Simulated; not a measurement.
# A Hubbard U under G0W0: Cs2AgBiBr6 (Fm-3m), part 2 of 2

Wanted: the sensitivity of G0W0 for Cs2AgBiBr6 (Fm-3m) to the U on Ag d.

G0W0 on a series of starts, plane waves, PAW. Known limits of the many-body steps: not at the basis limit; d shell near the gap, gap tends to lie low; no spin-orbit coupling; coarse k mesh.

So far. Step 2 (Start PBE): The gap on the mesh goes from 1.31 eV to 2.31 eV, a correction of +1.00 eV. Between the two edge states, bare exchange in place of the xc potential would open the gap by 6.87 eV, and correlation takes back 5.88 eV. Step 3 (Start PBE+U(Ag-d,1)): Against the run with 2×2×2 mesh, 993 empty bands, screening to 110 eV, PAW set soft_1 files on PBE, the gap moves by +0.06 eV, while the start moved by +0.10 eV.

In doubt: one-shot GW on d or f shells is unsure, so the values of those runs are not to be relied on.

## Step 4: Start PBE+U(Ag-d,2)

Level of this step: G0W0 on PBE+U, plane waves, PAW; PAW set soft_1.

input.yaml

```yaml
crystal:
  lattice:
    - [0.0, 5.744148, 5.744148]
    - [5.744148, 0.0, 5.744148]
    - [5.744148, 5.744148, 0.0]
  atoms:
    - { symbol: Cs, position: [0.75, 0.75, 0.75] }
    - { symbol: Cs, position: [0.25, 0.25, 0.25] }
    - { symbol: Ag, position: [0.5, 0.5, 0.5] }
    - { symbol: Bi, position: [0.0, 0.0, 0.0] }
    - { symbol: Br, position: [0.749194, 0.250806, 0.250806] }
    - { symbol: Br, position: [0.250806, 0.250806, 0.749194] }
    - { symbol: Br, position: [0.250806, 0.749194, 0.749194] }
    - { symbol: Br, position: [0.250806, 0.749194, 0.250806] }
    - { symbol: Br, position: [0.749194, 0.250806, 0.749194] }
    - { symbol: Br, position: [0.749194, 0.749194, 0.250806] }
kpoints:
  mp_grid: { grid: [2, 2, 2] }
hamiltonian:
  xc: pbe
  hubbard:
    projectors: ortho-atomic
    sites: [{ species: Ag, l: d, u_eff: 2.0 }]
  pseudopotentials: { kind: paw, paw: { folder: soft_1 } }
scf:
  occupations: { method: fixed }
gw:
  n_empty_bands: 993
  ecut_chi: 110.0
  qp_bands: [v3, c3]
  qp_kpoints: band_edges
  screening: { model: contour_deformation }
```

On the command line:

```sh
> dft run input.yaml --threads 2 --pin off --max-ram 92160MiB --backend cuda --events-out ev --progress --plain --runs-dir out --devices 1 --max-vram 13GiB
```

Numbers of over 12 decimals in the logs are rounded to 6 here.

The program printed:

```text
GPUs: using 1 of 1 available (devices: 1).
[...]
GPU FFT provider: cuFFT
GPU libraries: cuBLAS 13.8.2, cuFFT 12.4.0, cuSOLVER 12.3.4
Crystal: 10 atoms, lattice volume = 379.059 Å³
Basis set: ecut = 420 eV, 7391 PW (Γ)
Bands: 57, of which v1, the nominal top of the filled ones, is band 47 counted from 1 (46 counted from 0)
Symmetry: 48 space group operations
[...]
k-points: 3 of 8
[...]
1    46      2.4472   -20.7220     2.8361   -16.9213  0.7356     1.4534     1.4826  root
[...]
2    47      3.4181   -22.7933     2.0792   -20.1364  0.7542     2.8332     2.8404  root
     2    48      6.3483   -10.3385    -3.4914   -14.2497  0.7644     6.7721     6.7681  root
     2    49      6.3483   -10.3385    -3.4914   -14.2497  0.7644     6.7721     6.7681  root
     2    50      6.6625   -10.8296    -3.5812   -14.8647  0.7568     7.1220     7.1164  root
[key lines of the parts left out:]
SCF converged after 9 iterations
Free energy (F): -48042.048307 eV
Fermi energy:    3.418067 eV
```

Run time: 19 s. Hardware: 1 × NVIDIA H100 80GB HBM3 (shared by 6 runs) with 2 threads of AMD EPYC 7R13 (Zen 3), shared host; peak memory 2.2 GiB; 19 s of CPU time.

This step gave:

```
bands summed                                 : 1040
RPA ε∞ on this mesh (eigenvalues)            : 5.251, 5.251, 5.251
plane waves in the screening matrix          : 965
G0W0 gap on the mesh                         : 2.424 eV
k of the valence top                         : 0, -0.5, -0.5
k of the conduction bottom                   : 0, 0, -0.5
starting gap on the mesh                     : 1.490 eV
least direct G0W0 gap on the computed points : 3.715 eV
```

Against the run with 2×2×2 mesh, 993 empty bands, screening to 110 eV, PAW set soft_1 files on PBE+U(Ag-d,1), the gap moves by +0.06 eV, while the start moved by +0.08 eV.

## Step 5: Start PBE+U(Ag-d,5)

Edit input.yaml of step 4 so:

```diff
@@ -22,3 +22,3 @@
     projectors: ortho-atomic
-    sites: [{ species: Ag, l: d, u_eff: 2.0 }]
+    sites: [{ species: Ag, l: d, u_eff: 5.0 }]
   pseudopotentials: { kind: paw, paw: { folder: soft_1 } }
```

The program printed:

```text
GPUs: using 1 of 1 available (devices: 1).
[...]
GPU FFT provider: cuFFT
GPU libraries: cuBLAS 13.8.2, cuFFT 12.4.0, cuSOLVER 12.3.4
Crystal: 10 atoms, lattice volume = 379.059 Å³
Basis set: ecut = 420 eV, 7391 PW (Γ)
Bands: 57, of which v1, the nominal top of the filled ones, is band 47 counted from 1 (46 counted from 0)
Symmetry: 48 space group operations
[...]
k-points: 3 of 8
[...]
1    46      2.3915   -19.9410     2.7458   -16.1810  0.7384     1.3454     1.3773  root
[...]
2    47      3.2519   -21.4744     1.8156   -19.1082  0.7589     2.6951     2.7013  root
     2    48      6.3440   -10.3367    -3.4761   -14.2591  0.7681     6.7944     6.7902  root
     2    49      6.3440   -10.3367    -3.4761   -14.2591  0.7681     6.7944     6.7902  root
     2    50      6.6568   -10.8266    -3.5635   -14.8720  0.7619     7.1449     7.1388  root
[key lines of the parts left out:]
SCF converged after 9 iterations
Free energy (F): -48041.971425 eV
Fermi energy:    3.251937 eV
```

Run time: 19 s. Hardware: 1 × NVIDIA H100 80GB HBM3 (shared by 6 runs) with 2 threads; peak memory 2.3 GiB.

This step gave:

- bands summed: 1040
- RPA ε∞ on this mesh (eigenvalues): 5.014, 5.014, 5.014
- plane waves in the screening matrix: 965
- G0W0 gap on the mesh: 2.595 eV
- k of the valence top: 0, -0.5, -0.5
- k of the conduction bottom: 0, 0, -0.5
- starting gap on the mesh: 1.662 eV
- least direct G0W0 gap on the computed points: 3.766 eV

Against the run with 2×2×2 mesh, 993 empty bands, screening to 110 eV, PAW set soft_1 files on PBE+U(Ag-d,2), the gap moves by +0.17 eV, while the start moved by +0.17 eV.

## Step 6: The series

All with 2×2×2 mesh, 993 empty bands, screening to 110 eV, PAW set soft_1 files. Times are wall times on 1 × NVIDIA H100 80GB HBM3 (shared by 6 runs) with 2 threads of AMD EPYC 7R13 (Zen 3), shared host, good to a factor of about two.

```csv
U on Ag d (eV),starting gap (eV),G0W0 gap (eV),shift (eV),mean RPA ε∞,time
0,1.31,2.31,+1.00,5.52,18 s
1,1.41,2.37,+0.96,5.37,19 s
2,1.49,2.42,+0.93,5.25,19 s
5,1.66,2.59,+0.93,5.01,19 s
```

## Step 7: What came out

```yaml
pbe: start 1.31 eV, G0W0 2.31 eV
pbe_u_ag_d_1: start 1.41 eV, G0W0 2.37 eV
pbe_u_ag_d_2: start 1.49 eV, G0W0 2.42 eV
pbe_u_ag_d_5: start 1.66 eV, G0W0 2.59 eV
known_limits: not at the basis limit; d shell near the gap, gap tends to lie low; no spin-orbit coupling; coarse k mesh
```

From 0 to 5 eV the starting gap changes by +0.35 eV and the G0W0 gap by +0.29 eV, while the mean ε∞ goes from 5.52 to 5.01. The correction stays positive over the whole series, so no start here reproduces itself. Against experiment, by G0W0@PBE: the gap of 2.31 eV lies +0.01 eV from the measured 2.3 eV (optical, 2024); the gap of 2.31 eV lies +0.13 eV from the measured 2.18 eV (indirect, 2022); the gap of 2.31 eV lies +0.09 eV from the measured 2.22 eV (optical, 2024); the gap of 2.31 eV lies +0.21 eV from the measured 2.1 eV (indirect, 2023); the gap of 2.31 eV lies +0.26 eV from the measured 2.05 eV (optical, 2024). An exciton line or allowed optical edge lies below the quasiparticle gap by the binding energy; a forbidden edge can push the onset above it. The fundamental gap at the top of the series is 2.59 eV. These are gaps on a coarse mesh. The calculation has static nuclei and no excitons; a measured gap holds zero-point and thermal motion, which mostly lowers it. With atoms this heavy the missing spin-orbit coupling can matter too. Bands and cutoff are finite, so the gap is not at the basis limit. The miss can reach some tenths of an eV and take either sign; the mesh is an error of its own. The 2×2×2 mesh is coarse for this cell (its supercell is 16 Å along the shortest edge). The RPA ε∞ on it, from the PBE start, is 5.52; such meshes misread the long-range screening, most where the gap is narrow. Where an edge is built on 6p states of lead, bismuth or thallium, scalar-relativistic gaps usually stand too wide, by a few tenths to over one eV. A d shell, filled or nearly so, lies near the gap. One-shot GW converges very slowly in bands there, not always from below, and on a semilocal start the gap tends to come out low; starts rich in exact exchange can overshoot instead.

[Paths, hosts, dates, memory and timing lines, banners, echoed tables and standing remarks are left out of the program output.]

[Logs are printed without paths, hosts, clocks, repeated set-up lines and the standing remarks that a program may print on its own settings, such as how far it seeks lower states.]

[Runs of the session that timed out or met a known fault of the program may be left out.]

[Cells called generated may have been cut or substituted from an entry of the Crystallography Open Database or the Materials Project.]

[Hosts, paths, dates, database ids (printed as entryN), source tags and the programs' standing remarks are cut or masked in the printed files.]
